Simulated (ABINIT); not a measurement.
# Selenium (P3_121, 3 atoms a cell): G0W0 with and without spin-orbit coupling

Aim: spinor G0W0 for Selenium (P3_121, 3 atoms a cell) beside the scalar-relativistic result.

Method: PBE and many-body steps on it, plane waves, in ABINIT 10.8.3.

**What was measured.**

- Gap 1.68 eV: quasiparticle gap from dI/dV; STS; 78 K; film (ultrathin trigonal Se film on Te film) (“Selenium / Tellurium Two-Dimensional Structures: from Isovalent Se Dopants in Te to Atomically Thin Se Films”, 2023, arxiv:2307.02723).

- Gap 1.95 ± 0.04 eV: optical gap from Tauc plot, consistent with EQE derivative; UV-vis absorption; film (evaporated film annealed at 200 C for 2 min) (“Ultrathin high band gap solar cells with improved efficiencies from the world’s oldest photovoltaic material”, 2017, pmc:5613033).

**1. Set-up**

It takes space group P3_121 (No. 152, trigonal). The conventional cell has a = 4.366 Å, b = 4.366 Å, c = 4.954 Å, α = 90.00°, β = 90.00°, γ = 120.00°. Se has 2 Se at 2.37 Å nearest.

The cell and positions come from the Crystallography Open Database and are kept as given unless a step says otherwise.

**2. Empty states on the mesh, 3×3×2 mesh, 119 bands**

This step: ABINIT 10.8.3; DFT, PBE, plane waves, norm-conserving pseudopotentials.

The sums over transitions need many empty states on a uniform mesh; this step solves for them.

File run.abi:

```
acell 3*1.0 Angstrom
rprim 
  4.366199999998 0.000000000000 0.000000000000
  -2.183099999999 3.781240118002 0.000000000000
  0.000000000000 0.000000000000 4.953600000000
ntypat 1
znucl 34
natom 3
typat 1 1 1
xred 
  0.225400000000 0.000000000000 0.333333333333
  0.000000000000 0.225400000000 0.666666666667
  0.774600000000 0.774600000000 -0.000000000000
pp_dirpath "pseudos"
pseudos "Se.upf"
ecut 48
ngkpt 3 3 2
nshiftk 1
shiftk 0 0 0
kptopt 1
chksymbreak 0
iscf -2
irdden 1
istwfk *1
nband 119
nbdbuf 10
tolwfr 1e-09
nstep 60
prtvol 0
indata_prefix "in"
outdata_prefix "out"
tmpdata_prefix "tmp"
```

Launch:

```bash
> OMP_NUM_THREADS=2 mpirun -n 6 abinit run.abi > log
```

Numbers of over 12 decimals in the logs are rounded to 6 here.

What it wrote:

```text
.Version 10.8.3 of ABINIT. v10.8.2 released Aug 2026.

 Symmetries : space group P3_1 2 1 (#152); Bravais hP (primitive hexag.)
[... echo of the input left out ...]
== DATASET  1 ==================================================================
-   mpi_nproc: 6, omp_nthreads: 2 (-1 if OMP is not activated)

--- !DatasetInfo
iteration_state: {dtset: 1, }
dimensions: {natom: 3, nkpt: 6, mband: 119, nsppol: 1, nspinor: 1, nspden: 1, mpw: 8799, }
cutoff_energies: {ecut:  48.0, pawecutdg:  -1.0, }
[...]
1.66093    1.66093    1.71069    1.74356    1.79833    1.79833    1.80940    1.80940
   1.83407    1.83706    1.84668    1.84668    1.84903    1.88818    1.88819    1.88974
   2.05291    2.05293    2.10790    2.10823    2.11907    2.14223    2.14606
 prteigrs : prtvol=0 or 1, do not print more k-points.

== END DATASET(S) ==============================================================
================================================================================

 -outvars: echo values of variables after computation  --------
            nband         119
             nkpt           6
          spgroup         152
 [... the other variables as echoed above ...]

 Calculation completed.
```

The job ended after 20 s (6 MPI ranks of Arm Neoverse V2, shared host; peak memory 0.6 GiB).

Numbers from this step:

- gap: 1.261 eV
- k of the valence top: 0.3333, 0.3333, 0.5
- k of the conduction bottom: 0.3333, 0.3333, 0.5
- least direct gap: 1.261 eV
- k points computed: 6
- lowest point of the top converged band, above the valence top: 45.70 eV

On this mesh the gap is 1.261 eV.

The density comes from a self-consistent run that is not shown.

**3. Screening, 3×3×2 mesh, 109 bands, screening to 119.7 eV**

The RPA dielectric matrix is built and inverted for each q.

This step: RPA screening on PBE, plane waves, norm-conserving pseudopotentials.

run.abi: that of step 2 with these lines changed.

```diff
@@ -21,10 +21,11 @@
 chksymbreak 0
-iscf -2
-irdden 1
 istwfk *1
-nband 119
-nbdbuf 10
-tolwfr 1e-09
-nstep 60
-prtvol 0
+occopt 1
+irdwfk 1
+optdriver 3
+nband 109
+ecuteps 4.4
+inclvkb 0
+awtr 1
+symchi 1
 indata_prefix "in"
```

Launch:

```bash
> OMP_NUM_THREADS=1 mpirun -n 16 abinit run.abi > log
```

What it wrote:

```text
.Version 10.8.3 of ABINIT. v10.8.2 released Aug 2026.

 Symmetries : space group P3_1 2 1 (#152); Bravais hP (primitive hexag.)
[... echo of the input left out ...]
== DATASET  1 ==================================================================
-   mpi_nproc: 16, omp_nthreads: 1 (-1 if OMP is not activated)

--- !DatasetInfo
iteration_state: {dtset: 1, }
dimensions: {natom: 3, nkpt: 6, mband: 109, nsppol: 1, nspinor: 1, nspden: 1, mpw: 8799, }
cutoff_energies: {ecut:  48.0, pawecutdg:  -1.0, }
electrons: {nelect:   7.20000000E+01, charge:   0.00000000E+00, occopt:   1.00000000E+00, tsmear:   1.00000000E-02, }

 SCREENING: Calculation of the susceptibility and dielectric matrices

 Based on a program developped by R.W. Godby, V. Olevano, G. Onida, and L. Reining.
 Incorporated in ABINIT by V. Olevano, G.-M. Rignanese, and M. Torrent.
.Using double precision arithmetic ; gwpc =  8

[... cell and pseudopotentials left out ...]
--------------------------------------------------------------------------------

 ==== K-mesh for the wavefunctions ====
 Number of points in the irreducible wedge :     6
[... list of points left out ...]
 Together with  6 symmetry operations and time-reversal symmetry
 yields    18 points in the full Brillouin Zone.

 ==== Q-mesh for the screening function ====
 Number of points in the irreducible wedge :     6
[... list of points left out ...]
 Together with  6 symmetry operations and time-reversal symmetry
 yields    18 points in the full Brillouin Zone.

 setmesh: FFT mesh size selected  =    36x   36x   45
          total number of points  =        58320

 vcoul_init : cutoff-mode = AUXILIARY_FUNCTION
 q-points for optical limit:   1
     1)      0.000010    0.000020    0.000030

- screening: taking advantage of time-reversal symmetry
- Maximum band index for partially occupied states nbvw = 36
- Remaining bands to be divided among processors   nbcw = 73
- Number of bands treated by each node ~4

 Number of electrons calculated from density =   72.0000; Expected =   72.0000
 average of density, n =  0.130460
 r_s =    1.2231
 omega_plasma =   34.8413 [eV]

 calculating chi0 at frequencies [eV] :
  1    0.000000E+00    0.000000E+00
  2    0.000000E+00    3.484128E+01

--------------------------------------------------------------------------------
  q-point number  1        q = ( 0.000000, 0.000000, 0.000000) [r.l.u.]
--------------------------------------------------------------------------------
[... chi0 elements left out ...]
 For q-point:  0.000010 0.000020 0.000030
  dielectric constant =  19.3202
  dielectric constant without local fields =  22.1024

  Average fulfillment of the sum rule on Im[epsilon] for q-point    1 :     26.02  [%]
[... wings left out ...]
  q-point number  2        q = ( 0.333333, 0.000000, 0.000000) [r.l.u.]
--------------------------------------------------------------------------------
[... chi0 elements left out ...]
  Average fulfillment of the sum rule on Im[epsilon] for q-point    2 :     28.69  [%]

 [... 4 further q-points ...]
```

The job ended after 13 s (16 MPI ranks; peak memory 5.1 GiB; 3.3 min of CPU time).

Numbers from this step:

```yaml
eps_infinity_with_local_fields_on_this_mesh_along_the_program_s_q_direction: 19.32
the_same_without_local_fields: 22.10
plasma_frequency: 34.84 eV
plane_waves_in_the_screening_matrix: 237
```

Local fields lower ε∞ by 13 %. On a Γ-centred mesh this coarse the value itself is usually too large, while a short band sum pulls it down.

**4. Scalar-relativistic**

The self-energy is evaluated for the states that the input lists, and the levels follow from it, in one-shot runs by the linearised quasiparticle equation.

This step: G0W0 on PBE, plane waves, norm-conserving pseudopotentials.

run.abi: that of step 3 with these lines changed.

```diff
@@ -24,8 +24,17 @@
 irdwfk 1
-optdriver 3
+optdriver 4
 nband 109
+gwcalctyp 0
+ecutsigx 48
+symsigma 1
+nkptgw 2
+kptgw 
+  0.3333333333 0.3333333333 0.5000000000
+  0.0000000000 0.0000000000 0.0000000000
+bdgw 
+  35 39
+  34 38
 ecuteps 4.4
-inclvkb 0
-awtr 1
-symchi 1
+irdscr 1
+ppmodel 1
 indata_prefix "in"
```

What it wrote:

```text
.Version 10.8.3 of ABINIT. v10.8.2 released Aug 2026.

 Symmetries : space group P3_1 2 1 (#152); Bravais hP (primitive hexag.)
[... echo of the input left out ...]
== DATASET  1 ==================================================================
-   mpi_nproc: 16, omp_nthreads: 1 (-1 if OMP is not activated)

--- !DatasetInfo
iteration_state: {dtset: 1, }
dimensions: {natom: 3, nkpt: 6, mband: 109, nsppol: 1, nspinor: 1, nspden: 1, mpw: 8799, }
cutoff_energies: {ecut:  48.0, pawecutdg:  -1.0, }
electrons: {nelect:   7.20000000E+01, charge:   0.00000000E+00, occopt:   1.00000000E+00, tsmear:   1.00000000E-02, }

 SIGMA: Calculation of the GW corrections

 Based on a program developped by R.W. Godby, V. Olevano, G. Onida, and L. Reining.
 Incorporated in ABINIT by V. Olevano, G.-M. Rignanese, and M. Torrent.
.Using double precision arithmetic ; gwpc =  8

[... cell and pseudopotentials left out ...]
--------------------------------------------------------------------------------

 ==== K-mesh for the wavefunctions ====
 Number of points in the irreducible wedge :     6
[... list of points left out ...]
 Together with  6 symmetry operations and time-reversal symmetry
 yields    18 points in the full Brillouin Zone.

 ==== Q-mesh for screening function ====
 Number of points in the irreducible wedge :     6
[... list of points left out ...]
 Together with  6 symmetry operations and time-reversal symmetry
 yields    18 points in the full Brillouin Zone.

 vcoul_init : cutoff-mode = AUXILIARY_FUNCTION
 q-points for optical limit:   1
     1)      0.000010    0.000020    0.000030
 setmesh: FFT mesh size selected  =    45x   45x   60
          total number of points  =       121500

 Number of electrons calculated from density =   72.0000; Expected =   72.0000
 average of density, n =  0.130460
 r_s =    1.2231
 omega_plasma =   34.8413 [eV]

 === KS Band Gaps ===
  >>>> For spin  1
   Minimum direct gap =   1.2613 [eV], located at k-point      :   0.3333  0.3333  0.5000
   Fundamental gap    =   1.2613 [eV], Top of valence bands at :   0.3333  0.3333  0.5000
                                       Bottom of conduction at :   0.3333  0.3333  0.5000
 SIGMA fundamental parameters:
 PLASMON POLE MODEL  1
 number of plane-waves for SigmaX                 8795
 number of plane-waves for SigmaC and W            237
 number of plane-waves for wavefunctions          8795
 number of bands                                   109
 number of independent spin polarizations            1
 number of spinorial components                      1
 number of k-points in IBZ                           6
 number of q-points in IBZ                           6
 number of symmetry operations                       6
 number of k-points in BZ                           18
 number of q-points in BZ                           18
 number of frequencies for dSigma/dE                 9
 frequency step for dSigma/dE [eV]                0.25
 number of omega for Sigma on real axis              0
 max omega for Sigma on real axis  [eV]           0.00
 zcut for avoiding poles [eV]                     0.10

 EPSILON^-1 parameters (SCR file):
 dimension of the eps^-1 matrix on file            237
 dimension of the eps^-1 matrix used               237
 number of plane-waves for wavefunctions          8795
 number of bands                                   109
 number of q-points in IBZ                           6
 number of frequencies                               2
 number of real frequencies                          1
 number of imag frequencies                          1

 matrix elements of self-energy operator (all in [eV])

 Perturbative Calculation

--- !SelfEnergy_ee
iteration_state: {dtset: 1, }
kpoint     : [   0.333,    0.333,    0.500, ]
spin       : 1
KS_gap     :    1.261
QP_gap     :    1.883
Delta_QP_KS:    0.622
data: !SigmaeeData |
     Band     E0 <VxcDFT>   SigX SigC(E0)      Z dSigC/dE  Sig(E)    E-E0       E
       35   4.066 -14.648 -16.592   1.943   0.788  -0.270 -14.649  -0.000   4.066
       36   4.066 -14.648 -16.592   1.943   0.788  -0.270 -14.649  -0.000   4.066
       37   5.327 -14.106  -9.981  -3.339   0.792  -0.262 -13.484   0.622   5.949
       38   7.003 -14.217  -9.622  -3.645   0.789  -0.268 -13.468   0.749   7.753
       39   7.003 -14.217  -9.622  -3.645   0.789  -0.268 -13.468   0.749   7.753

--- !SelfEnergy_ee
iteration_state: {dtset: 1, }
kpoint     : [   0.000,    0.000,    0.000, ]
spin       : 1
KS_gap     :    2.305
QP_gap     :    3.092
Delta_QP_KS:    0.788
data: !SigmaeeData |
     Band     E0 <VxcDFT>   SigX SigC(E0)      Z dSigC/dE  Sig(E)    E-E0       E
       34   2.240 -13.220 -16.290   2.781   0.774  -0.292 -13.444  -0.224   2.016
       35   2.240 -13.220 -16.290   2.781   0.774  -0.292 -13.444  -0.224   2.016
       36   3.873 -14.182 -16.767   2.455   0.782  -0.278 -14.284  -0.101   3.771
       37   6.177 -14.122  -9.739  -3.514   0.790  -0.266 -13.436   0.686   6.864
       38   6.177 -14.122  -9.739  -3.514   0.790  -0.266 -13.436   0.686   6.864

== END DATASET(S) ==============================================================
================================================================================

 -outvars: echo values of variables after computation  --------
           etotal      0.0000000000E+00
            nband         109
             nkpt           6
          spgroup         152
 [... the other variables as echoed above ...]

 Calculation completed.
```

Elapsed: 3.8 s, on 16 MPI ranks; peak memory 2.5 GiB; 57 s of CPU time.

Numbers from this step:

```yaml
g0w0_gap_on_the_points_computed: 1.883 eV
starting_gap_on_the_mesh: 1.261 eV
k_of_the_valence_top: 0.3333, 0.3333, 0.5
k_of_the_conduction_bottom: 0.3333, 0.3333, 0.5
z_at_the_valence_top: 0.788
z_at_the_conduction_bottom: 0.792
least_direct_g0w0_gap_on_the_computed_points: 1.883 eV
```

The gap on the mesh goes from 1.26 eV to 1.88 eV, a correction of +0.62 eV.

**5. Empty states on the mesh, 3×3×2 mesh, 238 bands**

This step: DFT, PBE with spin-orbit coupling, plane waves, norm-conserving pseudopotentials.

run.abi: that of step 4 with these lines changed.

```diff
@@ -16,2 +16,3 @@
 ecut 48
+nspinor 2
 ngkpt 3 3 2
@@ -21,20 +22,10 @@
 chksymbreak 0
+iscf -2
+irdden 1
 istwfk *1
-occopt 1
-irdwfk 1
-optdriver 4
-nband 109
-gwcalctyp 0
-ecutsigx 48
-symsigma 1
-nkptgw 2
-kptgw 
-  0.3333333333 0.3333333333 0.5000000000
-  0.0000000000 0.0000000000 0.0000000000
-bdgw 
-  35 39
-  34 38
-ecuteps 4.4
-irdscr 1
-ppmodel 1
+nband 238
+nbdbuf 20
+tolwfr 1e-09
+nstep 60
+prtvol 0
 indata_prefix "in"
```

Launch:

```bash
> OMP_NUM_THREADS=2 mpirun -n 6 abinit run.abi > log
```

What it wrote:

```text
.Version 10.8.3 of ABINIT. v10.8.2 released Aug 2026.

 Symmetries : space group P3_1 2 1 (#152); Bravais hP (primitive hexag.)
[... echo of the input left out ...]
== DATASET  1 ==================================================================
-   mpi_nproc: 6, omp_nthreads: 2 (-1 if OMP is not activated)

--- !DatasetInfo
iteration_state: {dtset: 1, }
dimensions: {natom: 3, nkpt: 6, mband: 238, nsppol: 1, nspinor: 2, nspden: 1, mpw: 8799, }
cutoff_energies: {ecut:  48.0, pawecutdg:  -1.0, }
[...]
1.84913    1.84913    1.88811    1.88811    1.88847    1.88847    1.88982    1.88982
   2.05235    2.05238    2.05365    2.05367    2.10789    2.10801    2.10831    2.10877
   2.11900    2.11941    2.14179    2.14374    2.14688    2.14754
 prteigrs : prtvol=0 or 1, do not print more k-points.

== END DATASET(S) ==============================================================
================================================================================

 -outvars: echo values of variables after computation  --------
            nband         238
             nkpt           6
          spgroup         152
 [... the other variables as echoed above ...]

 Calculation completed.
```

It took 2.2 min on 6 MPI ranks; peak memory 0.9 GiB; 20 min of CPU time.

Numbers from this step:

```
gap                                                           : 1.137 eV
k of the valence top                                          : 0.3333, 0.3333, 0.5
k of the conduction bottom                                    : 0.3333, 0.3333, 0.5
least direct gap                                              : 1.137 eV
k points computed                                             : 6
lowest point of the top converged band, above the valence top : 45.57 eV
```

On this mesh the gap is 1.137 eV.

The density comes from a self-consistent run that is not shown, made with spin-orbit coupling and fully relativistic files.

**6. Screening, 3×3×2 mesh, 218 bands, screening to 119.7 eV**

This step: RPA screening on PBE with spin-orbit coupling, plane waves, norm-conserving pseudopotentials.

run.abi: that of step 5 with these lines changed.

```diff
@@ -22,10 +22,11 @@
 chksymbreak 0
-iscf -2
-irdden 1
 istwfk *1
-nband 238
-nbdbuf 20
-tolwfr 1e-09
-nstep 60
-prtvol 0
+occopt 1
+irdwfk 1
+optdriver 3
+nband 218
+ecuteps 4.4
+inclvkb 0
+awtr 1
+symchi 1
 indata_prefix "in"
```

Launch:

```bash
> OMP_NUM_THREADS=1 mpirun -n 16 abinit run.abi > log
```

What it wrote:

```text
.Version 10.8.3 of ABINIT. v10.8.2 released Aug 2026.

 Symmetries : space group P3_1 2 1 (#152); Bravais hP (primitive hexag.)
[... echo of the input left out ...]
== DATASET  1 ==================================================================
-   mpi_nproc: 16, omp_nthreads: 1 (-1 if OMP is not activated)

--- !DatasetInfo
iteration_state: {dtset: 1, }
dimensions: {natom: 3, nkpt: 6, mband: 218, nsppol: 1, nspinor: 2, nspden: 1, mpw: 8799, }
cutoff_energies: {ecut:  48.0, pawecutdg:  -1.0, }
electrons: {nelect:   7.20000000E+01, charge:   0.00000000E+00, occopt:   1.00000000E+00, tsmear:   1.00000000E-02, }

 SCREENING: Calculation of the susceptibility and dielectric matrices

 Based on a program developped by R.W. Godby, V. Olevano, G. Onida, and L. Reining.
 Incorporated in ABINIT by V. Olevano, G.-M. Rignanese, and M. Torrent.
.Using double precision arithmetic ; gwpc =  8

[... cell and pseudopotentials left out ...]
--------------------------------------------------------------------------------

 ==== K-mesh for the wavefunctions ====
 Number of points in the irreducible wedge :     6
[... list of points left out ...]
 Together with  6 symmetry operations and time-reversal symmetry
 yields    18 points in the full Brillouin Zone.

 ==== Q-mesh for the screening function ====
 Number of points in the irreducible wedge :     6
[... list of points left out ...]
 Together with  6 symmetry operations and time-reversal symmetry
 yields    18 points in the full Brillouin Zone.

 setmesh: FFT mesh size selected  =    36x   36x   45
          total number of points  =        58320

 vcoul_init : cutoff-mode = AUXILIARY_FUNCTION
 q-points for optical limit:   1
     1)      0.000010    0.000020    0.000030

- screening: taking advantage of time-reversal symmetry
- Maximum band index for partially occupied states nbvw = 72
- Remaining bands to be divided among processors   nbcw = 146
- Number of bands treated by each node ~9

 Number of electrons calculated from density =   72.0000; Expected =   72.0000
 average of density, n =  0.130460
 r_s =    1.2231
 omega_plasma =   34.8413 [eV]

 calculating chi0 at frequencies [eV] :
  1    0.000000E+00    0.000000E+00
  2    0.000000E+00    3.484128E+01

--------------------------------------------------------------------------------
  q-point number  1        q = ( 0.000000, 0.000000, 0.000000) [r.l.u.]
--------------------------------------------------------------------------------
[... chi0 elements left out ...]
 For q-point:  0.000010 0.000020 0.000030
  dielectric constant =  19.9402
  dielectric constant without local fields =  22.7537

  Average fulfillment of the sum rule on Im[epsilon] for q-point    1 :     26.02  [%]
[... wings left out ...]
  q-point number  2        q = ( 0.333333, 0.000000, 0.000000) [r.l.u.]
--------------------------------------------------------------------------------
[... chi0 elements left out ...]
  Average fulfillment of the sum rule on Im[epsilon] for q-point    2 :     28.76  [%]

 [... 4 further q-points ...]
```

Run time: 2.1 min. Hardware: 16 MPI ranks; peak memory 17 GiB; 34 min of CPU time.

This step gave:

- ε∞ with local fields, on this mesh, along the program's q direction: 19.94
- the same without local fields: 22.75
- plasma frequency: 34.84 eV
- plane waves in the screening matrix: 237

(Part 1 of 2 ends here.)

[Paths, hosts, dates, memory and timing lines, banners, echoed tables and standing remarks are left out of the program output.]

[Logs are printed without paths, hosts, clocks, repeated set-up lines and the standing remarks that a program may print on its own settings, such as how far it seeks lower states.]

[Runs of the session that timed out or met a known fault of the program may be left out.]

[Hosts, paths, dates, database ids (printed as entryN), source tags and the programs' standing remarks are cut or masked in the printed files.]

[G0W0 gaps are taken among the corrected bands and points alone; a level outside them can change the order at an edge.]

[Where the unnamed code stands beside ABINIT at settings called matched, ABINIT's density can come from a denser mesh and the files from another edition; pairs whose starting gaps differed by over 0.03 eV were left out, so agreement reads better than it is.]
